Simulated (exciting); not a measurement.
**Core excitons at the N K edge of BN (Qingsongite)**

Aim: the N K absorption edge of BN (Qingsongite) with the electron–hole interaction treated explicitly, and what each term of the kernel does.

Main program and level: exciting sodium; X-ray absorption, core-level Bethe-Salpeter equation, exchange and statically screened direct term, Tamm-Dancoff, all-electron LAPW+lo PBE.

Report form: the programs' logs are mostly left out.

### 1. Set-up

The structure is cubic, space group F-43m (No. 216). Conventional cell: a = 3.615 Å, b = 3.615 Å, c = 3.615 Å, α = 90.00°, β = 90.00°, γ = 90.00°. Nearest to N lie 4 B at 1.57 Å. B has 4 N at 1.57 Å nearest. Farther neighbours and most contacts between anions are not listed.

Structure file:

```xyz
2
Lattice="0.0000 1.8075 1.8075 1.8075 0.0000 1.8075 1.8075 1.8075 0.0000" Properties=species:S:1:pos:R:3 pbc="T T T"
N     2.7113    2.7113    2.7113
B     0.0000    0.0000    0.0000
```

Differences between curves are given as r.m.s. difference over r.m.s. height.

### 2. The self-consistent potential

The species files are the program's own, with muffin-tin radii set in the input.

input.xml reads:

```
<input>
  <title>BN</title>
  <structure speciespath="." autormt="false" epslat="1.0e-5">
    <crystal>
      <basevect>0.0000000000 3.4156799696 3.4156799696</basevect>
      <basevect>3.4156799696 0.0000000000 3.4156799696</basevect>
      <basevect>3.4156799696 3.4156799696 0.0000000000</basevect>
    </crystal>
    <species speciesfile="N.xml" rmt="1.435">
      <atom coord="0.7500000000 0.7500000000 0.7500000000"/>
    </species>
    <species speciesfile="B.xml" rmt="1.435">
      <atom coord="0.0000000000 0.0000000000 0.0000000000"/>
    </species>
  </structure>
  <groundstate do="fromscratch" xctype="GGA_PBE" ngridk="7 7 7" rgkmax="7" gmaxvr="14" nempty="8" swidth="0.001" maxscl="100" epsengy="1e-5"/>
</input>
```

Started as:

```console
$ OMP_NUM_THREADS=1 mpirun -n 4 exciting
```

The job ended after 9 s (4 MPI ranks of Arm Neoverse V1, shared host).

The mesh shows a gap of 4.73 eV. Core levels (Dirac, from the valence top):

| atom | level | energy (eV) |
| --- | --- | --- |
| N | 1s1/2 | -375.2 |
| B | 1s1/2 | -172.6 |

### 3. A richer basis for the empty states

Each species file gets more local orbitals, built from u and its energy derivative at 0.15 Ha and u at 0.9 Ha.

input.xml is that of step 2.

SPECIES.xml, added lines reads:

```
<lo l="L">  <!-- L = 0, 1, 2 -->
  <wf matchingOrder="0" trialEnergy="0.1500" searchE="false"/>
  <wf matchingOrder="1" trialEnergy="0.1500" searchE="false"/>
  <wf matchingOrder="0" trialEnergy="0.9000" searchE="false"/>
</lo>
```

Started as:

```console
$ OMP_NUM_THREADS=1 mpirun -n 4 exciting
```

It took 9 s on 4 MPI ranks.

Against the first ground state the total energy moves by -2 meV an atom and the gap by 0.00 eV.

### 4. Screening, kernels and BSE for N atom 1

The absorber has 4 B at 1.57 Å (tetrahedral, site symmetry -43m).

input.xml, as its differences from that of step 3:

```diff
@@ -15,3 +15,20 @@
   </structure>
-  <groundstate do="fromscratch" xctype="GGA_PBE" ngridk="7 7 7" rgkmax="7" gmaxvr="14" nempty="8" swidth="0.001" maxscl="100" epsengy="1e-5"/>
+  <groundstate do="skip" xctype="GGA_PBE" ngridk="7 7 7" rgkmax="7" gmaxvr="14" nempty="8" swidth="0.001" maxscl="100" epsengy="1e-5"/>
+  <xs xstype="BSE" ngridk="6 6 6" ngridq="6 6 6" vkloff="0.097 0.273 0.493" rgkmax="7" nempty="12" gqmax="3" lmaxapwwf="5" lmaxemat="2" broad="0.01654" tevout="true">
+    <energywindow intv="13.520 15.137" points="439"/>
+    <screening screentype="full" nempty="25"/>
+    <BSE xas="true" xasspecies="1" xasatom="1" xasedge="K" bsetype="singlet" nstlxas="1 8"/>
+    <qpointset>
+      <qpoint>0 0 0</qpoint>
+    </qpointset>
+    <plan>
+      <doonly task="xsgeneigvec"/>
+      <doonly task="writepmatxs"/>
+      <doonly task="scrgeneigvec"/>
+      <doonly task="scrwritepmat"/>
+      <doonly task="screen"/>
+      <doonly task="scrcoulint"/>
+      <doonly task="exccoulint"/>
+    </plan>
+  </xs>
 </input>
```

input.xml for the last start (plan only) reads:

```
  <plan>
    <doonly task="bse"/>
  </plan>
```

Started as:

```console
$ OMP_NUM_THREADS=1 mpirun -n 4 exciting
$ OMP_NUM_THREADS=4 exciting
```

Elapsed: 3.7 min, on 4 MPI ranks.

Wall time by task: xsgeneigvec 2.3 s, writepmatxs 4.3 s, scrgeneigvec 2.1 s, scrwritepmat 1.4 s, screen 30 s, scrcoulint 1.9 min, exccoulint 42 s, bse 21 s.

The N K spectrum of N atom 1 (energy from the Kohn–Sham onset, core level to the lowest empty state found on the meshes used, 379.91 eV; the ground-state mesh sets it, and the shifted mesh has its lowest transition 0.02 eV above it; Im ε scaled to the maximum of the singlet run; cut below the end of the band set):

| E (eV) | Im ε |
| --- | --- |
| -3.0 | 0.02 |
| -2.5 | 0.03 |
| -2.0 | 0.03 |
| -1.5 | 0.04 |
| -1.0 | 0.06 |
| -0.5 | 0.08 |
| 0.0 | 0.14 |
| 0.5 | 0.24 |
| 1.0 | 0.38 |
| 1.5 | 0.62 |
| 2.0 | 0.81 |
| 2.5 | 0.96 |
| 3.0 | 0.96 |
| 3.5 | 0.83 |
| 4.0 | 0.70 |
| 4.5 | 0.62 |
| 5.0 | 0.62 |
| 5.5 | 0.64 |
| 6.0 | 0.63 |
| 6.5 | 0.57 |
| 7.0 | 0.51 |
| 7.5 | 0.45 |
| 8.0 | 0.40 |
| 8.5 | 0.34 |
| 9.0 | 0.29 |
| 9.5 | 0.24 |
| 10.0 | 0.22 |
| 10.5 | 0.18 |
| 11.0 | 0.17 |
| 11.5 | 0.16 |
| 12.0 | 0.19 |
| 12.5 | 0.29 |
| 13.0 | 0.33 |
| 13.5 | 0.25 |
| 14.0 | 0.18 |
| 14.5 | 0.13 |
| 15.0 | 0.09 |
| 15.5 | 0.06 |
| 16.0 | 0.05 |
| 16.5 | 0.05 |
| 17.0 | 0.04 |
| 17.5 | 0.04 |
| 18.0 | 0.04 |
| 18.5 | 0.04 |
| 19.0 | 0.06 |

Maxima (height): 2.7 eV (1.00), 5.7 eV (0.64) and 12.8 eV (0.34).

The Hamiltonian has 3456 rows. The lowest groups of eigenvalues and the brightest ones, on the scale above (the program counts from the shifted mesh's onset, 0.02 eV higher). Core spinors bring spin-forbidden partners, so dark means forbidden by spin or by symmetry, and the shifted mesh splits states that symmetry would keep together:

| energy (eV) | states within 10 meV | relative strength |
| --- | --- | --- |
| -0.617 | 2 | 0.0060 |
| -0.415 | 2 | 0.026 |
| -0.356 | 2 | 2.5e-4 |
| -0.156 | 2 | 0.0052 |
| -0.040 | 2 | 0.088 |
| 0.103 | 2 | 0.058 |
| 1.618 | 1 | 1.00 |
| 1.860 | 2 | 0.61 |
| 2.413 | 2 | 0.60 |
| 2.504 | 4 | 0.99 |
| 2.552 | 2 | 0.57 |
| 12.672 | 2 | 0.56 |
| 12.736 | 2 | 0.67 |

### 5. Independent particles

input.xml, as its differences from that of step 4:

```diff
@@ -19,3 +19,3 @@
     <screening screentype="full" nempty="25"/>
-    <BSE xas="true" xasspecies="1" xasatom="1" xasedge="K" bsetype="singlet" nstlxas="1 8"/>
+    <BSE xas="true" xasspecies="1" xasatom="1" xasedge="K" bsetype="IP" nstlxas="1 8"/>
     <qpointset>
@@ -24,9 +24,3 @@
     <plan>
-      <doonly task="xsgeneigvec"/>
-      <doonly task="writepmatxs"/>
-      <doonly task="scrgeneigvec"/>
-      <doonly task="scrwritepmat"/>
-      <doonly task="screen"/>
-      <doonly task="scrcoulint"/>
-      <doonly task="exccoulint"/>
+      <doonly task="bse"/>
     </plan>
```

Started as:

```console
$ OMP_NUM_THREADS=4 exciting
```

Run time: 1.5 s. Hardware: 4 threads.

Maxima (height): 4.9 eV (0.30), 9.9 eV (0.75) and 15.1 eV (0.62). The spectrum differs from the singlet run by 89 % r.m.s. Moving the earlier curve by +6.5 eV leaves 39 %. The highest maximum lies at 9.9 eV (0.75), against 2.7 eV (1.00).

### 6. Exchange alone

input.xml, as its differences from that of step 5:

```diff
@@ -19,3 +19,3 @@
     <screening screentype="full" nempty="25"/>
-    <BSE xas="true" xasspecies="1" xasatom="1" xasedge="K" bsetype="IP" nstlxas="1 8"/>
+    <BSE xas="true" xasspecies="1" xasatom="1" xasedge="K" bsetype="RPA" nstlxas="1 8"/>
     <qpointset>
```

Started as:

```console
$ OMP_NUM_THREADS=4 exciting
```

It took 21 s on 4 threads.

Maxima (height): 4.9 eV (0.28), 9.9 eV (0.75) and 15.2 eV (0.65). Against the independent-particle run the r.m.s. difference is 5 %.

### 7. Direct term alone

input.xml, as its differences from that of step 6:

```diff
@@ -19,3 +19,3 @@
     <screening screentype="full" nempty="25"/>
-    <BSE xas="true" xasspecies="1" xasatom="1" xasedge="K" bsetype="RPA" nstlxas="1 8"/>
+    <BSE xas="true" xasspecies="1" xasatom="1" xasedge="K" bsetype="triplet" nstlxas="1 8"/>
     <qpointset>
```

Started as:

```console
$ OMP_NUM_THREADS=4 exciting
```

Elapsed: 22 s, on 4 threads.

Maxima (height): 2.6 eV (1.05), 5.6 eV (0.62) and 12.8 eV (0.33). The spectrum differs from the singlet run by 6 % r.m.s. The highest maximum lies at 2.6 eV (1.05), against 2.7 eV (1.00).

### 8. Broadening

Changed against the first singlet run: half width (eV) from 0.45 to 1.35.

input.xml, as its differences from that of step 7:

```diff
@@ -16,6 +16,6 @@
   <groundstate do="skip" xctype="GGA_PBE" ngridk="7 7 7" rgkmax="7" gmaxvr="14" nempty="8" swidth="0.001" maxscl="100" epsengy="1e-5"/>
-  <xs xstype="BSE" ngridk="6 6 6" ngridq="6 6 6" vkloff="0.097 0.273 0.493" rgkmax="7" nempty="12" gqmax="3" lmaxapwwf="5" lmaxemat="2" broad="0.01654" tevout="true">
+  <xs xstype="BSE" ngridk="6 6 6" ngridq="6 6 6" vkloff="0.097 0.273 0.493" rgkmax="7" nempty="12" gqmax="3" lmaxapwwf="5" lmaxemat="2" broad="0.04961" tevout="true">
     <energywindow intv="13.520 15.137" points="439"/>
     <screening screentype="full" nempty="25"/>
-    <BSE xas="true" xasspecies="1" xasatom="1" xasedge="K" bsetype="triplet" nstlxas="1 8"/>
+    <BSE xas="true" xasspecies="1" xasatom="1" xasedge="K" bsetype="singlet" nstlxas="1 8"/>
     <qpointset>
```

Started as:

```console
$ OMP_NUM_THREADS=4 exciting
```

Elapsed: 22 s, on 4 threads.

The spectrum differs from the singlet run by 23 % r.m.s. The highest maximum lies at 3.0 eV (0.68), against 2.7 eV (1.00). Only the width of each line changes; the area stays. A table step wider than the lines misses their tops.

| E (eV) | first run | this run |
| --- | --- | --- |
| -8.0 | 0.01 | 0.02 |
| -7.0 | 0.01 | 0.02 |
| -6.0 | 0.01 | 0.03 |
| -5.0 | 0.01 | 0.03 |
| -4.0 | 0.02 | 0.04 |
| -3.0 | 0.02 | 0.06 |
| -2.0 | 0.03 | 0.09 |
| -1.0 | 0.06 | 0.13 |
| 0.0 | 0.14 | 0.23 |
| 1.0 | 0.38 | 0.40 |
| 2.0 | 0.81 | 0.59 |
| 3.0 | 0.96 | 0.67 |
| 4.0 | 0.70 | 0.62 |
| 5.0 | 0.62 | 0.57 |
| 6.0 | 0.63 | 0.53 |
| 7.0 | 0.51 | 0.46 |
| 8.0 | 0.40 | 0.38 |
| 9.0 | 0.29 | 0.30 |
| 10.0 | 0.22 | 0.25 |
| 11.0 | 0.17 | 0.21 |
| 12.0 | 0.19 | 0.22 |
| 13.0 | 0.33 | 0.22 |
| 14.0 | 0.18 | 0.18 |
| 15.0 | 0.09 | 0.12 |
| 16.0 | 0.05 | 0.09 |
| 17.0 | 0.04 | 0.07 |
| 18.0 | 0.04 | 0.07 |
| 19.0 | 0.06 | 0.09 |

### 9. Another input

In this try the input is made faulty on purpose, to show what that does.

input.xml, as its differences from that of step 8:

```diff
@@ -16,3 +16,3 @@
   <groundstate do="skip" xctype="GGA_PBE" ngridk="7 7 7" rgkmax="7" gmaxvr="14" nempty="8" swidth="0.001" maxscl="100" epsengy="1e-5"/>
-  <xs xstype="BSE" ngridk="6 6 6" ngridq="6 6 6" vkloff="0.097 0.273 0.493" rgkmax="7" nempty="12" gqmax="3" lmaxapwwf="5" lmaxemat="2" broad="0.04961" tevout="true">
+  <xs xstype="BSE" ngridk="4 4 4" ngridq="4 4 4" vkloff="0 0 0" rgkmax="7" nempty="12" gqmax="3" lmaxapwwf="5" lmaxemat="2" broad="0.01654" tevout="true">
     <energywindow intv="13.520 15.137" points="439"/>
@@ -24,3 +24,9 @@
     <plan>
-      <doonly task="bse"/>
+      <doonly task="xsgeneigvec"/>
+      <doonly task="writepmatxs"/>
+      <doonly task="scrgeneigvec"/>
+      <doonly task="scrwritepmat"/>
+      <doonly task="screen"/>
+      <doonly task="scrcoulint"/>
+      <doonly task="exccoulint"/>
     </plan>
```

input.xml for the last start (plan only) reads:

```
  <plan>
    <doonly task="bse"/>
  </plan>
```

Started as:

```console
$ OMP_NUM_THREADS=1 mpirun -n 4 exciting
$ OMP_NUM_THREADS=4 exciting
```

Elapsed: 36 s, on 4 MPI ranks.

Wall time by task: xsgeneigvec 1.3 s, writepmatxs 2 s, scrgeneigvec 1.1 s, scrwritepmat 1 s, screen 4.8 s, scrcoulint 11 s, exccoulint 13 s, bse 1 s.

The input has a fault: a coarse mesh through the zone centre samples only symmetric points. In all it changes the k mesh from 6×6×6 to 4×4×4 and mesh offset from shifted to 0 0 0. The spectrum differs from the singlet run by 37 % r.m.s. The highest maximum lies at 3.6 eV (1.25), against 2.7 eV (1.00). The first bright state moves from -0.04 to 1.26 eV. The lowest bare transition of this run lies at -0.25 eV, against 0.02. A coarse mesh samples few band energies, and it inflates the long-range part of the attraction. Symmetric points repeat the same band energies.

| E (eV) | first run | this run |
| --- | --- | --- |
| -3.0 | 0.02 | 0.02 |
| -2.0 | 0.03 | 0.03 |
| -1.0 | 0.06 | 0.04 |
| 0.0 | 0.14 | 0.08 |
| 1.0 | 0.38 | 0.28 |
| 2.0 | 0.81 | 0.78 |
| 3.0 | 0.96 | 0.70 |
| 4.0 | 0.70 | 0.94 |
| 5.0 | 0.62 | 0.57 |
| 6.0 | 0.63 | 1.06 |
| 7.0 | 0.51 | 0.58 |
| 8.0 | 0.40 | 0.26 |
| 9.0 | 0.29 | 0.21 |
| 10.0 | 0.22 | 0.09 |
| 11.0 | 0.17 | 0.07 |
| 12.0 | 0.19 | 0.19 |
| 13.0 | 0.33 | 0.29 |
| 14.0 | 0.18 | 0.30 |
| 15.0 | 0.09 | 0.10 |
| 16.0 | 0.05 | 0.07 |
| 17.0 | 0.04 | 0.04 |
| 18.0 | 0.04 | 0.06 |
| 19.0 | 0.06 | 0.04 |

### 10. From independent particles to the full kernel

| level | curve passes 0.15 (eV) | highest maximum (eV) | its height |
| --- | --- | --- | --- |
| IP | 3.5 | 9.9 | 0.75 |
| RPA | 3.6 | 9.9 | 0.75 |
| direct only | 0.0 | 2.6 | 1.05 |
| singlet | 0.1 | 2.7 | 1.00 |

| E (eV) | IP | RPA | direct only | singlet |
| --- | --- | --- | --- | --- |
| -3.0 | 0.01 | 0.01 | 0.02 | 0.02 |
| -2.0 | 0.01 | 0.01 | 0.03 | 0.03 |
| -1.0 | 0.01 | 0.01 | 0.06 | 0.06 |
| 0.0 | 0.02 | 0.02 | 0.15 | 0.14 |
| 1.0 | 0.03 | 0.03 | 0.44 | 0.38 |
| 2.0 | 0.06 | 0.06 | 0.90 | 0.81 |
| 3.0 | 0.11 | 0.10 | 0.97 | 0.96 |
| 4.0 | 0.21 | 0.19 | 0.69 | 0.70 |
| 5.0 | 0.29 | 0.28 | 0.61 | 0.62 |
| 6.0 | 0.32 | 0.30 | 0.60 | 0.63 |
| 7.0 | 0.42 | 0.39 | 0.48 | 0.51 |
| 8.0 | 0.52 | 0.49 | 0.37 | 0.40 |
| 9.0 | 0.66 | 0.63 | 0.27 | 0.29 |
| 10.0 | 0.75 | 0.75 | 0.21 | 0.22 |
| 11.0 | 0.64 | 0.67 | 0.16 | 0.17 |
| 12.0 | 0.43 | 0.45 | 0.18 | 0.19 |
| 13.0 | 0.29 | 0.30 | 0.32 | 0.33 |
| 14.0 | 0.41 | 0.41 | 0.17 | 0.18 |
| 15.0 | 0.61 | 0.64 | 0.08 | 0.09 |
| 16.0 | 0.32 | 0.35 | 0.05 | 0.05 |
| 17.0 | 0.14 | 0.14 | 0.04 | 0.04 |
| 18.0 | 0.09 | 0.10 | 0.04 | 0.04 |
| 19.0 | 0.06 | 0.07 | 0.06 | 0.06 |

### 11. Results

- absorber and edge: N K, atom 1
- surroundings: 4 B at 1.57 Å (tetrahedral, site symmetry -43m)
- first bright state: -0.04 eV from the Kohn–Sham onset, on this mesh
- highest maximum: 2.7 eV
- cost of the BSE run: 3.7 min on 4 MPI ranks of Arm Neoverse V1, shared host; the last task ran on as many threads

**Reading.** Is a core exciton bound? Undecided on this mesh: the first bright state (over 5 % of the brightest) lies at -0.04 eV from the Kohn–Sham onset; weaker or dark states reach down to -0.62 eV. Changing the half width (eV) from 0.45 to 1.35 alters the spectrum by 23 % r.m.s. Exchange alone changes the independent-particle spectrum by 5 % r.m.s. Leaving exchange out of the full kernel changes the spectrum by 6 % r.m.s. A mesh of 216 points doesn't converge binding energies. The kernel cutoff is low for a compact core orbital, so the effect of exchange is a lower bound. The zero comes from the unshifted 7×7×7 ground-state mesh; it is exact only where the band minimum lies on that mesh. The Kohn–Sham onset, 380 eV, is no photon energy: the scale needs a rigid shift. No quasiparticle correction widens the gap or stretches the bands. Vibrations and energy-dependent lifetimes are left out. The structure is a published determination, not relaxed.

[Logs are printed without paths, hosts, clocks, repeated set-up lines and the standing remarks that a program may print on its own settings, such as how far it seeks lower states.]

[Hosts, paths, dates, database ids (printed as entryN), source tags and the programs' standing remarks are cut or masked in the printed files.]
